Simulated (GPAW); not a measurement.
**GaN: convergence and level of theory in optics**

How far do the settings move the optical read-outs of GaN? The cell comes from an older database entry, whose edges can differ from later determinations, mostly by under a per cent.

Program: GPAW 26.7.0. Level of theory: DFT, PBE, plane-wave PAW (GPAW data sets), scalar-relativistic, RPA, optical limit. Results are calculated unless marked as measured.

The database entry behind the starting cell differs from later determinations by our own check (about 0.3 % short, ideal inner coordinate), so it need not match the best structure at ambient conditions.

## Step 1: Starting point

The structure is hexagonal, space group P6_3mc (No. 186). Conventional cell: a = 3.180 Å, b = 3.180 Å, c = 5.166 Å, α = 90.00°, β = 90.00°, γ = 120.00°. Nearest to Ga lie 4 N at 1.94 to 1.95 Å. N has 4 Ga at 1.94 to 1.95 Å nearest. Farther neighbours and most contacts between anions are not listed.

As a file:

```cif
data_structure
_symmetry_space_group_name_H-M 'P6_3mc'
_symmetry_Int_Tables_number 186
_cell_length_a 3.1800
_cell_length_b 3.1800
_cell_length_c 5.1660
_cell_angle_alpha 90.000
_cell_angle_beta 90.000
_cell_angle_gamma 120.000
_cell_volume 45.24
loop_
_atom_site_label
_atom_site_type_symbol
_atom_site_symmetry_multiplicity
_atom_site_Wyckoff_symbol
_atom_site_fract_x
_atom_site_fract_y
_atom_site_fract_z
_atom_site_occupancy
Ga1 Ga 2 b 0.66667 0.33333 0.50000 1
N1 N 2 b 0.66667 0.33333 0.87500 1
```

## Step 2: Bands for the response

The response needs many more empty bands than the density does.

This step: DFT, PBE, plane-wave PAW (GPAW data sets), scalar-relativistic, bands at fixed density (GPAW 26.7.0).

Contents of nscf.py:

```python
from ase.dft.bandgap import bandgap
from gpaw import GPAW, FermiDirac

calc = GPAW('gs.gpw').fixed_density(kpts={'size': (12, 12, 7), 'gamma': True}, nbands=41, convergence={'bands': 35},
                                    occupations=FermiDirac(0.001), txt='nscf.txt')
print('gap (eV)', bandgap(calc, output=None)[0])
print('direct gap (eV)', bandgap(calc, direct=True, output=None)[0])
print('top band over the Fermi level (eV)', min(calc.get_eigenvalues(kpt=k)[34] for k in range(len(calc.get_ibz_k_points()))) - calc.get_fermi_level())
calc.write('full.gpw', mode='all')
```

Started as:

```
$ OMP_NUM_THREADS=1 python nscf.py
```

Numbers of over 12 decimals in the logs are rounded to 6 here.

The program printed:

```text
Diagonalizing LCAO Hamiltonian
Converting LCAO to pw mode
convergence criteria:
- Maximum integral of absolute [eigenst]ate change: 4e-08 eV^2 / valence electron
maximum number of iterations: 150

SCF iterations
|iter     |      energy | eigst |  dens |
|iter:   1||             | +3.47 |       |
|iter:   2||             | +1.86 |       |
|iter:   3||             | +0.79 |       |
[...]
|iter:   9||             | -5.97 |       |
|iter:  10||             | -6.93 |       |
|iter:  11||             | -7.70c|       |
SCF steps: 11
  __  _  _
 | _ |_)|_||  |
 |__||  | ||/\| - 26.7.0

Versions:
  Python: 3.12.14
  ASE:    3.29.0
  Numpy:  2.5.5
  Scipy:  1.18.1
  Libxc:  7.0.0

Input parameters:
  mode=PW(ecut=550.0),
  convergence={'bands': 35},
  gpts=array([18, 18, 28]),
  kpts=MonkhorstPack(size=(12, 12, 7), gamma=True),
  maxiter=150,
  nbands=41,
  occupations=Occupations(name='fermi-dirac', width=0.001, fixmagmom=False),
  parallel={},
  xc=XC(name='PBE')

--- standard output ---
gap (eV) 2.021317
direct gap (eV) 2.021317
top band over the Fermi level (eV) 29.856967
```

Run time: 2.1 min. Hardware: 1 thread of Arm Neoverse V1, shared host; peak memory 0.28 GiB.

This step gave:

| Quantity | Value |
| --- | --- |
| gap on the k-mesh | 2.021 eV |
| direct gap on the mesh | 2.021 eV |

## Step 3: Dielectric function, RPA

Transitions between filled and empty bands, summed over the zone, give the optical response, so mesh, band count and broadening shape it.

The induced potential is part of this response.

This step: DFT, PBE, plane-wave PAW (GPAW data sets), scalar-relativistic, RPA, optical limit (GPAW 26.7.0).

Contents of df.py:

```python
from gpaw.response.df import DielectricFunction

df = DielectricFunction('full.gpw', frequencies={'type': 'nonlinear', 'domega0': 0.03, 'omega2': 8},
                        ecut=70,
                        eta=0.12,
                        nbands=35,
                        txt='df.txt')
for direction in ['x', 'z']:
    df.get_dielectric_function(xc='RPA', direction=direction, filename=f'df_{direction}.csv')
```

Started as:

```
$ OMP_NUM_THREADS=1 python df.py
```

The program printed:

```text
Using integrator: PointIntegrator
NonLinearFrequencyDescriptor(from 0.000 to 49.084 eV, 463 points)
Nonperiodic BCs:  [False False False]
Using integrator: PointIntegrator
NonLinearFrequencyDescriptor(from 0.000 to 49.084 eV, 463 points)
Nonperiodic BCs:  [False False False]

Calculating chi0 body with:
    Ground state adapter containing:
    Number of spins: 1
    Number of kpoints: 1008
    Number of irreducible kpoints: 112
    Number of completely occupied states: 8
    Number of partially occupied states: 8

    Linear response parametrization:
    q_c: [0.0, 0.0, 0.0]
[...]
Calculating chi0 optical extensions with:
    Ground state adapter containing:
    Number of spins: 1
    Number of kpoints: 1008
    Number of irreducible kpoints: 112
    Number of completely occupied states: 8
    Number of partially occupied states: 8

    Linear response parametrization:
    Number of frequency points: 463
    Planewave cutoff: 70.0
    Number of bands: 35
    Number of planewaves: 55
    Broadening (eta): 0.12
Integrating chi0 head and wings.

Symmetries of q_c:
    Direct symmetries (Uq -> q): 6
    Indirect symmetries (TUq -> q): 6
In total 12 allowed symmetries.

112 groups of equivalent kpoints. 88.888889% reduction.

Integral kind: spectral function wings
```

Run time: 16 s. Hardware: 1 thread; peak memory 0.27 GiB.

This step gave:

| Item | Value |
| --- | --- |
| electronic dielectric constant ε∞, mean over x, y and z (by symmetry where fewer were run) | 5.502 |
| main peak of Im epsilon, first axis | 8.110 eV |

The Im ε has structure finer than the step of the table below, so its rows give means over 0.5 eV, whole bins alone (the curve runs from 0 to 14.0 eV). Peaks (eV: height): E ∥ x 2.66: 1.76, 3.14: 1.93, 4.02: 2.40, 6.39: 6.85, 8.09: 7.37, 11.79: 5.45; E ∥ z 3.94: 2.90, 4.93: 3.76, 5.97: 10.2, 6.76: 8.73, 8.21: 6.94, 9.82: 4.28, 11.79: 7.27.

Values under the direct gap are tails of Lorentzian lines. Im ε against photon energy; means over each step:

```
photon energy (eV)   E ∥ x   E ∥ z
               0.5  0.0177  0.0183
               1.0  0.0420  0.0427
               1.5   0.105  0.0976
               2.0   0.509   0.509
               2.5   0.998   0.932
               3.0    1.35    1.39
               3.5    1.28    1.52
               4.0    2.02    2.34
               4.5    1.49    1.56
               5.0    2.83    3.30
               5.5    3.99    3.77
               6.0    6.03    8.74
               6.5    6.65    7.21
               7.0    6.50    7.26
               7.5    5.99    6.29
               8.0    6.97    6.08
               8.5    5.49    4.60
               9.0    5.35    3.08
               9.5    4.63    3.85
              10.0    3.97    3.76
              10.5    3.84    3.58
              11.0    4.24    5.90
              11.5    4.99    6.45
              12.0    5.05    5.63
              12.5    4.06    3.99
              13.0    3.14    2.29
              13.5    2.46    2.12
```

## Step 4: ALDA kernel with scissors of 2 eV

The adiabatic LDA kernel adds short-range exchange and correlation to the response; in crystals it binds no excitons.

This step: DFT, PBE, plane-wave PAW (GPAW data sets), scalar-relativistic, linear-response TDDFT with the ALDA kernel, optical limit (GPAW 26.7.0).

df.py, as its differences from that of step 3:

```diff
@@ -6,4 +6,5 @@
                         nbands=35,
+                        eshift=2,
                         txt='df.txt')
 for direction in ['x', 'z']:
-    df.get_dielectric_function(xc='RPA', direction=direction, filename=f'df_{direction}.csv')
+    df.get_dielectric_function(xc='ALDA', direction=direction, filename=f'df_{direction}.csv')
```

Started as:

```
$ OMP_NUM_THREADS=1 python df.py
```

The program printed:

```text
Using integrator: PointIntegrator
NonLinearFrequencyDescriptor(from 0.000 to 49.084 eV, 463 points)
Nonperiodic BCs:  [False False False]
Using integrator: PointIntegrator
NonLinearFrequencyDescriptor(from 0.000 to 49.084 eV, 463 points)
Nonperiodic BCs:  [False False False]

Calculating chi0 body with:
    Ground state adapter containing:
    Number of spins: 1
    Number of kpoints: 1008
    Number of irreducible kpoints: 112
    Number of completely occupied states: 8
    Number of partially occupied states: 8

    Linear response parametrization:
    q_c: [0.0, 0.0, 0.0]
[...]
Calculating chi0 optical extensions with:
    Ground state adapter containing:
    Number of spins: 1
    Number of kpoints: 1008
    Number of irreducible kpoints: 112
    Number of completely occupied states: 8
    Number of partially occupied states: 8

    Linear response parametrization:
    Number of frequency points: 463
    Planewave cutoff: 70.0
    Number of bands: 35
    Number of planewaves: 55
    Broadening (eta): 0.12
Integrating chi0 head and wings.

Symmetries of q_c:
    Direct symmetries (Uq -> q): 6
    Indirect symmetries (TUq -> q): 6
In total 12 allowed symmetries.

112 groups of equivalent kpoints. 88.888889% reduction.

Integral kind: spectral function wings
```

The job ended after 21 s (1 thread; peak memory 0.62 GiB).

Read-outs, printed or worked out from the files:

* electronic dielectric constant ε∞, mean over x, y and z (by symmetry where fewer were run): 4.617
* main peak of Im epsilon, first axis: 10.09 eV

The Im ε, E ∥ x has structure finer than the step of the table below, so its rows give means over 0.5 eV, whole bins alone (the curve runs from 0 to 14.0 eV). Peaks (eV: height): base run 2.66: 1.76, 3.14: 1.93, 4.02: 2.40, 6.39: 6.85, 8.09: 7.37, 11.79: 5.45; ALDA kernel with scissors of 2 eV 4.65: 1.86, 5.12: 2.06, 6.02: 2.61, 8.39: 7.38, 10.10: 7.41, 13.77: 5.73.

The runs together, line E ∥ x. Im ε, E ∥ x against photon energy; means over each step:

```
photon energy (eV)  base run  ALDA kernel with scissors of 2 eV
               0.5    0.0177                            0.00590
               1.0    0.0420                             0.0122
               1.5     0.105                             0.0195
               2.0     0.509                             0.0286
               2.5     0.998                             0.0413
               3.0      1.35                             0.0628
               3.5      1.28                              0.126
               4.0      2.02                              0.544
               4.5      1.49                               1.06
               5.0      2.83                               1.46
               5.5      3.99                               1.39
               6.0      6.03                               2.20
               6.5      6.65                               1.68
               7.0      6.50                               3.19
               7.5      5.99                               4.58
               8.0      6.97                               6.74
               8.5      5.49                               7.12
               9.0      5.35                               6.82
               9.5      4.63                               6.17
              10.0      3.97                               7.03
              10.5      3.84                               5.44
              11.0      4.24                               5.39
              11.5      4.99                               4.78
              12.0      5.05                               4.08
              12.5      4.06                               4.00
              13.0      3.14                               4.54
              13.5      2.46                               5.33
```

ε∞ goes from 5.50 to 4.62 and the main peak goes from 8.11 to 10.1 eV, at about the same cost with the bands' step included (this step alone took 21 s, against 16 s). Kernel and scissors change together here, so their effects are mixed.

## Step 5: Outcome

| Property | Result |
| --- | --- |
| electronic dielectric constant ε∞, mean over x, y and z (by symmetry where fewer were run) (RPA) | 5.50 |
| main peak of Im epsilon, first axis | 8.11 eV |

ε∞ moves in “ALDA kernel with scissors of 2 eV” (-16 %). On the mesh the gap is 2.02 eV and the least direct gap 2.02 eV. In the base spectrum excitons and phonon-assisted transitions are missing; PBE gaps are as a rule too small, which pulls the onset down and ε∞ up. The sum runs over mesh points, so small or evenly spaced maxima can still be ripples of the mesh.

[Machine, clock and banner lines and Python warnings are left out of the logs.]

[Logs are printed without paths, hosts, clocks, repeated set-up lines and the standing remarks that a program may print on its own settings, such as how far it seeks lower states.]

[Hosts, paths, dates, database ids (printed as entryN), source tags and the programs' standing remarks are cut or masked in the printed files.]
